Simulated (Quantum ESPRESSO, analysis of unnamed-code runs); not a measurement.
# MgF2 (P4_2/mnm), nudged elastic band: V_F hop (2.6 Å) (q = 0) (Quantum ESPRESSO), part 3 of 3

How high is the barrier when F changes place in MgF2 (P4_2/mnm)? The case: V_F hop (2.6 Å), charge 0, in a cell of 72 host atoms with 1 F taken out.

Quantum ESPRESSO 7.5; Quantum ESPRESSO plane-wave DFT, PBEsol, GBRV 1.5 PBEsol potentials; nudged elastic band between two relaxed defect structures.

So far: The starting structure; Relaxation of the start point, charge 0; Relaxation of the end point, charge 0.

## (4) Nudged elastic band, charge 0

3 movable images are laid between the ends by interpolation. Each image feels the true force across the path and a spring force along it. The highest image is set to climb to the top of the path.

This step: Quantum ESPRESSO plane-wave DFT, PBEsol, GBRV 1.5 PBEsol potentials; nudged elastic band between two relaxed defect structures.

Contents of neb.in:

```
BEGIN
BEGIN_PATH_INPUT
&PATH
  restart_mode = 'from_scratch'
  string_method = 'neb'
  nstep_path = 45
  ds = 1.5
  opt_scheme = 'broyden'
  num_of_images = 5
  k_max = 0.3
  k_min = 0.2
  CI_scheme = 'auto'
  path_thr = 0.06
/
END_PATH_INPUT
BEGIN_ENGINE_INPUT
&CONTROL
  prefix = 'pwscf'
  outdir = './tmp'
  pseudo_dir = './pseudo'
  disk_io = 'low'
/
&SYSTEM
  ibrav = 0
  nat = 71
  ntyp = 2
  ecutwfc = 36
  ecutrho = 288
  nbnd = 289
  occupations = 'fixed'
  nspin = 2
  starting_magnetization(1) = 0.05
  starting_magnetization(2) = 0.0714
  tot_magnetization = 1
  nosym = .true.
/
&ELECTRONS
  conv_thr = 7d-08
  electron_maxstep = 100
  mixing_beta = 0.3
/
ATOMIC_SPECIES
Mg    24.3050 mg_pbesol_v1.4.uspp.F.UPF
F     18.9984 f_pbesol_v1.4.uspp.F.UPF
CELL_PARAMETERS angstrom
   9.1949209707    0.0000000000    0.0000000000
   0.0000000000    9.1949209707    0.0000000000
   0.0000000000    0.0000000000    9.1306547926
BEGIN_POSITIONS
FIRST_IMAGE
ATOMIC_POSITIONS crystal
Mg     0.2488832634    0.2496459512    0.1662850175
Mg    -0.0003042685   -0.0006139245   -0.0001562657
F      0.3480016987    0.3477794200   -0.0001650344
F      0.4006369988    0.0984709094    0.1668384848
F      0.1501916520    0.1515274189   -0.0003163902
F      0.0977251393    0.4014641005    0.1663925357
Mg     0.2492778239    0.2501792793    0.4997314236
Mg    -0.0006124568   -0.0002496561    0.3334364065
F      0.3475988232    0.3489471555    0.3327685492
F      0.4008328442    0.0986528824    0.5000352347
F      0.1507009762    0.1514239394    0.3331797290
F      0.0968450316    0.4006767948    0.4996226716
Mg     0.2488881790    0.2497548568    0.8332600565
Mg    -0.0006866674   -0.0002139724    0.6662907190
F      0.3473545894    0.3492394216    0.6666234059
F      0.4007756290    0.0985123372    0.8331042578
F      0.1505319436    0.1515910555    0.6663456926
F      0.0977481235    0.4015508281    0.8332466694
Mg     0.2499325806    0.7498097951    0.1663522875
Mg    -0.0005290976    0.5001526473   -0.0002317067
F      0.3478564924    0.8490877054   -0.0000702475
F      0.4011773682    0.5984830674    0.1650428424
F      0.1505587110    0.6519151177   -0.0001156191
F      0.0984159585    0.9014557921    0.1668775657
Mg     0.2503395621    0.7493605868    0.4998178270
Mg    -0.0007488115    0.4998943017    0.3331479929
F      0.3489922361    0.8475170024    0.3336212391
F      0.1519710633    0.6505616560    0.3335328593
F      0.0984573646    0.9012514930    0.4999262612
Mg     0.2498525990    0.7499117799    0.8334098054
Mg    -0.0006541761    0.4999049002    0.6663855546
F      0.3492430239    0.8473675447    0.6662869099
F      0.4009950144    0.5983692012    0.8349318940
F      0.1520116989    0.6506388947    0.6661832916
F      0.0983451547    0.9014037516    0.8327355141
Mg     0.7499974826    0.2496428746    0.1664227719
Mg     0.4993689198    0.0002753327   -0.0000043886
F      0.8481799278    0.3485000876   -0.0001572636
F      0.9010839496    0.0982430322    0.1666169730
F      0.6511305262    0.1513648557   -0.0000118387
F      0.5984048763    0.4010239270    0.1662374734
Mg     0.7489411089    0.2505131281    0.4998649526
Mg     0.4997023518    0.0002647679    0.3334328417
F      0.8472643732    0.3488861057    0.3333769819
F      0.9004425366    0.0985616075    0.4998855603
F      0.6504048726    0.1523535009    0.3332635167
F      0.5954332089    0.4036583087    0.5000635509
Mg     0.7499450695    0.2497047799    0.8333606725
Mg     0.4999213454    0.0002340496    0.6665902385
F      0.8473698350    0.3489419274    0.6664221967
F      0.9008769755    0.0980786831    0.8331668048
F      0.6506168818    0.1523925753    0.6664718206
F      0.5981541664    0.4008180018    0.8336117434
Mg     0.7493325481    0.7499861464    0.1664927231
Mg     0.4999857278    0.4990761024   -0.0000403224
F      0.8481804634    0.8484109619    0.0000725531
F      0.9007342670    0.5981966852    0.1665054687
F      0.6512235936    0.6511331459   -0.0000517118
F      0.5979832132    0.9016547006    0.1667034471
Mg     0.7490862586    0.7498131764    0.5000207530
Mg     0.4993391297    0.4997621921    0.3313427377
F      0.8480393055    0.8481061096    0.3332706537
F      0.9007041791    0.5985769262    0.4998560546
F      0.6501360889    0.6515164098    0.3332382346
F      0.5990987792    0.9026494951    0.4999443194
Mg     0.7494935664    0.7501183903    0.8334979508
Mg     0.4991469990    0.5000662407    0.6685502569
F      0.8479088925    0.8483015029    0.6666496243
F      0.9009409017    0.5986000314    0.8329930157
F      0.6502090673    0.6516431188    0.6668258083
F      0.5984880974    0.9019466833    0.8334192785
INTERMEDIATE_IMAGE
ATOMIC_POSITIONS crystal
Mg     0.2488508339    0.2495801419    0.1662597639
Mg    -0.0003321439   -0.0005493123   -0.0001608462
[... 69 atom lines left out ...]
INTERMEDIATE_IMAGE
ATOMIC_POSITIONS crystal
Mg     0.2488396098    0.2495258161    0.1662519784
Mg    -0.0003255574   -0.0005232346   -0.0001589278
[... 69 atom lines left out ...]
INTERMEDIATE_IMAGE
ATOMIC_POSITIONS crystal
Mg     0.2488692497    0.2495116016    0.1662844276
Mg    -0.0003427135   -0.0004747046   -0.0001324165
[... 69 atom lines left out ...]
LAST_IMAGE
ATOMIC_POSITIONS crystal
Mg     0.2489053482    0.2495141364    0.1663398854
Mg    -0.0003708928   -0.0004097426   -0.0001362072
[... 4 atom lines left out ...]
Mg     0.2494379380    0.2499463437    0.4998227747
[... 1 atom line left out ...]
F      0.3479574106    0.3485007514    0.3328841698
[... 5 atom lines left out ...]
F      0.3479164733    0.3486049544    0.6666970710
[... 9 atom lines left out ...]
Mg     0.2502662457    0.7492360055    0.4998698304
[... 16 atom lines left out ...]
Mg     0.7489972639    0.2505684624    0.4997784291
[... 4 atom lines left out ...]
F      0.4034446439    0.5958224987    0.4997398503
[... 5 atom lines left out ...]
F      0.5980493145    0.4011623667    0.8345253659
[... 6 atom lines left out ...]
Mg     0.7493149471    0.7498210785    0.4998857090
Mg     0.4994574688    0.4996615358    0.3311471694
[... 2 atom lines left out ...]
F      0.6506670423    0.6511958385    0.3331537235
[... 2 atom lines left out ...]
Mg     0.4995427202    0.4998058289    0.6684182091
[... 2 atom lines left out ...]
F      0.6509366881    0.6510490095    0.6667627969
F      0.5981376606    0.9017967324    0.8331787667
END_POSITIONS
K_POINTS gamma
END_ENGINE_INPUT
END
```

Launch:

```bash
OMP_NUM_THREADS=1 mpirun -n 4 neb.x -ni 2 -inp neb.in > neb.out
```

The program printed:

```text
[shortened: banners, details of potentials and solvers, and blank lines are left out]
[banner, memory and clock lines left out]
     path-images division:  nimage    =       2
     initial path length           =  4.7599 bohr
     initial inter-image distance  =  1.1900 bohr
     string_method                 =    neb
     restart_mode                  =    from_scratch
     opt_scheme                    =    broyden
     num_of_images                 =    5
     nstep_path                    =    45
     CI_scheme                     =    auto
     first_last_opt                =    F
     use_freezing                  =    F
     ds                            =    1.5000 a.u.
     k_max                         =    0.3000 a.u.
     k_min                         =    0.2000 a.u.
     path_thr                      =    0.0600 eV / A
     ------------------------------ iteration   1 ------------------------------
     Message from routine setup:
     the system is metallic, specify occupations
     Message from routine setup:
     the system is metallic, specify occupations
     Message from routine setup:
     the system is metallic, specify occupations
     activation energy (->) =   2.321091 eV
     activation energy (<-) =   2.320459 eV
     image        energy (eV)        error (eV/A)        frozen
         1     -72023.3354591            0.019295            T
         2     -72022.1590682            2.436567            F
         3     -72021.0143680            3.828238            F
         4     -72022.1511524            2.445007            F
         5     -72023.3348269            0.018115            T
     climbing image =  3
     path length          =  4.760 bohr
     inter-image distance =  1.190 bohr
     ------------------------------ iteration   2 ------------------------------
     Message from routine setup:
     the system is metallic, specify occupations
     Message from routine setup:
     the system is metallic, specify occupations
     activation energy (->) =   1.918807 eV
     activation energy (<-) =   1.918175 eV
     image        energy (eV)        error (eV/A)        frozen
         1     -72023.3354591            0.019295            T
         2     -72022.2908347            0.855438            F
         3     -72021.4166521            0.603816            F
         4     -72022.2844826            0.842337            F
         5     -72023.3348269            0.018115            T
     climbing image =  3
     path length          =  4.865 bohr
[...]
------------------------------ iteration   3 ------------------------------
     Message from routine setup:
     the system is metallic, specify occupations
     Message from routine setup:
     the system is metallic, specify occupations
     activation energy (->) =   1.818481 eV
     activation energy (<-) =   1.817849 eV
     image        energy (eV)        error (eV/A)        frozen
         1     -72023.3354591            0.019295            T
         2     -72022.3054825            0.498496            F
         3     -72021.5169778            0.399175            F
         4     -72022.2997215            0.498075            F
         5     -72023.3348269            0.018115            T
     climbing image =  3
     path length          =  4.915 bohr
[...]
------------------------------ iteration   4 ------------------------------
     Message from routine setup:
     the system is metallic, specify occupations
     Message from routine setup:
     the system is metallic, specify occupations
     activation energy (->) =   1.734456 eV
     activation energy (<-) =   1.733824 eV
     image        energy (eV)        error (eV/A)        frozen
         1     -72023.3354591            0.019295            T
         2     -72022.3357513            0.239415            F
         3     -72021.6010033            0.191939            F
         4     -72022.3314683            0.243085            F
         5     -72023.3348269            0.018115            T
     climbing image =  3
     path length          =  5.001 bohr
[...]
------------------------------ iteration   5 ------------------------------
     Message from routine setup:
     the system is metallic, specify occupations
     Message from routine setup:
     the system is metallic, specify occupations
     activation energy (->) =   1.700503 eV
     activation energy (<-) =   1.699871 eV
     image        energy (eV)        error (eV/A)        frozen
         1     -72023.3354591            0.019295            T
         2     -72022.3631323            0.140155            F
         3     -72021.6349560            0.103214            F
         4     -72022.3601445            0.141681            F
         5     -72023.3348269            0.018115            T
     climbing image =  3
     path length          =  5.086 bohr
[...]
------------------------------ iteration   6 ------------------------------
     Message from routine setup:
     the system is metallic, specify occupations
     Message from routine setup:
     the system is metallic, specify occupations
     activation energy (->) =   1.691149 eV
     activation energy (<-) =   1.690517 eV
     image        energy (eV)        error (eV/A)        frozen
         1     -72023.3354591            0.019295            T
         2     -72022.3817069            0.091117            F
         3     -72021.6443097            0.083254            F
         4     -72022.3791017            0.092526            F
         5     -72023.3348269            0.018115            T
     climbing image =  3
     path length          =  5.111 bohr
[...]
------------------------------ iteration   7 ------------------------------
     Message from routine setup:
     the system is metallic, specify occupations
     Message from routine setup:
     the system is metallic, specify occupations
     activation energy (->) =   1.675429 eV
     activation energy (<-) =   1.674797 eV
     image        energy (eV)        error (eV/A)        frozen
         1     -72023.3354591            0.019295            T
         2     -72022.4181801            0.144428            F
         3     -72021.6600298            0.110142            F
         4     -72022.4170204            0.146268            F
         5     -72023.3348269            0.018115            T
     climbing image =  3
     path length          =  5.275 bohr
[...]
------------------------------ iteration   8 ------------------------------
     Message from routine setup:
     the system is metallic, specify occupations
     Message from routine setup:
     the system is metallic, specify occupations
     activation energy (->) =   1.673045 eV
     activation energy (<-) =   1.672412 eV
     image        energy (eV)        error (eV/A)        frozen
         1     -72023.3354591            0.019295            T
         2     -72022.4082911            0.060086            F
         3     -72021.6624144            0.056735            F
         4     -72022.4065505            0.060565            F
         5     -72023.3348269            0.018115            T
     climbing image =  3
     path length          =  5.202 bohr
[...]
------------------------------ iteration   9 ------------------------------
     Message from routine setup:
     the system is metallic, specify occupations
     Message from routine setup:
     the system is metallic, specify occupations
     activation energy (->) =   1.671409 eV
     activation energy (<-) =   1.670777 eV
     image        energy (eV)        error (eV/A)        frozen
         1     -72023.3354591            0.019295            T
         2     -72022.4087345            0.057021            F
         3     -72021.6640502            0.047447            F
         4     -72022.4069757            0.051750            F
         5     -72023.3348269            0.018115            T
     climbing image =  3
     path length          =  5.206 bohr
     inter-image distance =  1.302 bohr
     neb: convergence achieved in   9 iterations
```

Hardware: 4 MPI ranks of Arm Neoverse V2, shared host.

Images along the path:

| image | path (Å) | energy (eV) | F47: x, y, z (Å) |
| --- | --- | --- | --- |
| 0 | 0.000 | 0.0000 | 5.475, 3.712, 4.566 |
| 1 | 0.756 | 0.9267 | 5.004, 4.182, 4.564 |
| 2 | 1.379 | 1.6714 | 4.590, 4.595, 4.564 |
| 3 | 2.001 | 0.9285 | 4.178, 5.009, 4.564 |
| 4 | 2.755 | 0.0006 | 3.710, 5.479, 4.563 |

Read from the output:

| Quantity | Value |
| --- | --- |
| barrier forward | 1.671 eV |
| barrier backward | 1.671 eV |
| end less start | 6.32e-4 eV |
| hop length | 2.498 Å |

The band met its tolerance of 0.06 eV/Å after 9 iterations, with image 2 on top (the start counts as 0). F47, which moves farthest between the ends, has 3 Mg at 1.98 Å nearest at the start and 2 Mg at 1.78 Å at the top.

## (5) Summary of results

| Item | Value |
| --- | --- |
| barrier forward | 1.67 eV |
| barrier backward | 1.67 eV |
| end less start | 0.00 eV |
| hop length | 2.50 Å |
| band iterations, as the log counts them | 9 |

The top of the band lies 1.67 eV above the start and 1.67 eV above the end, which are alike in energy and neighbours. No record shows where the unpaired electron stands at the top, which bears on this barrier. With an assumed prefactor of 1e13 per second it gives one hop a second along this one path at about 650 K; whether such hops link up through the crystal wasn't checked. At the top F47 stands 1.78 Å from its nearest Mg, 0.20 Å closer than at the start. The order of the top as a saddle was not checked for all atoms, so a bent path could be lower. Keep in mind: sampling at the zone centre alone can move energies of charged and open-shell states by tenths of an eV or more in cells of this size; PBEsol makes the gap too small and tends to spread out bound carriers. The cutoff of 36 Ry is under the 40 Ry advised for these potentials.

[Logs are printed without paths, hosts, clocks, repeated set-up lines and the standing remarks that a program may print on its own settings, such as how far it seeks lower states.]

[Hosts, paths, dates, database ids (printed as entryN), source tags and the programs' standing remarks are cut or masked in the printed files.]
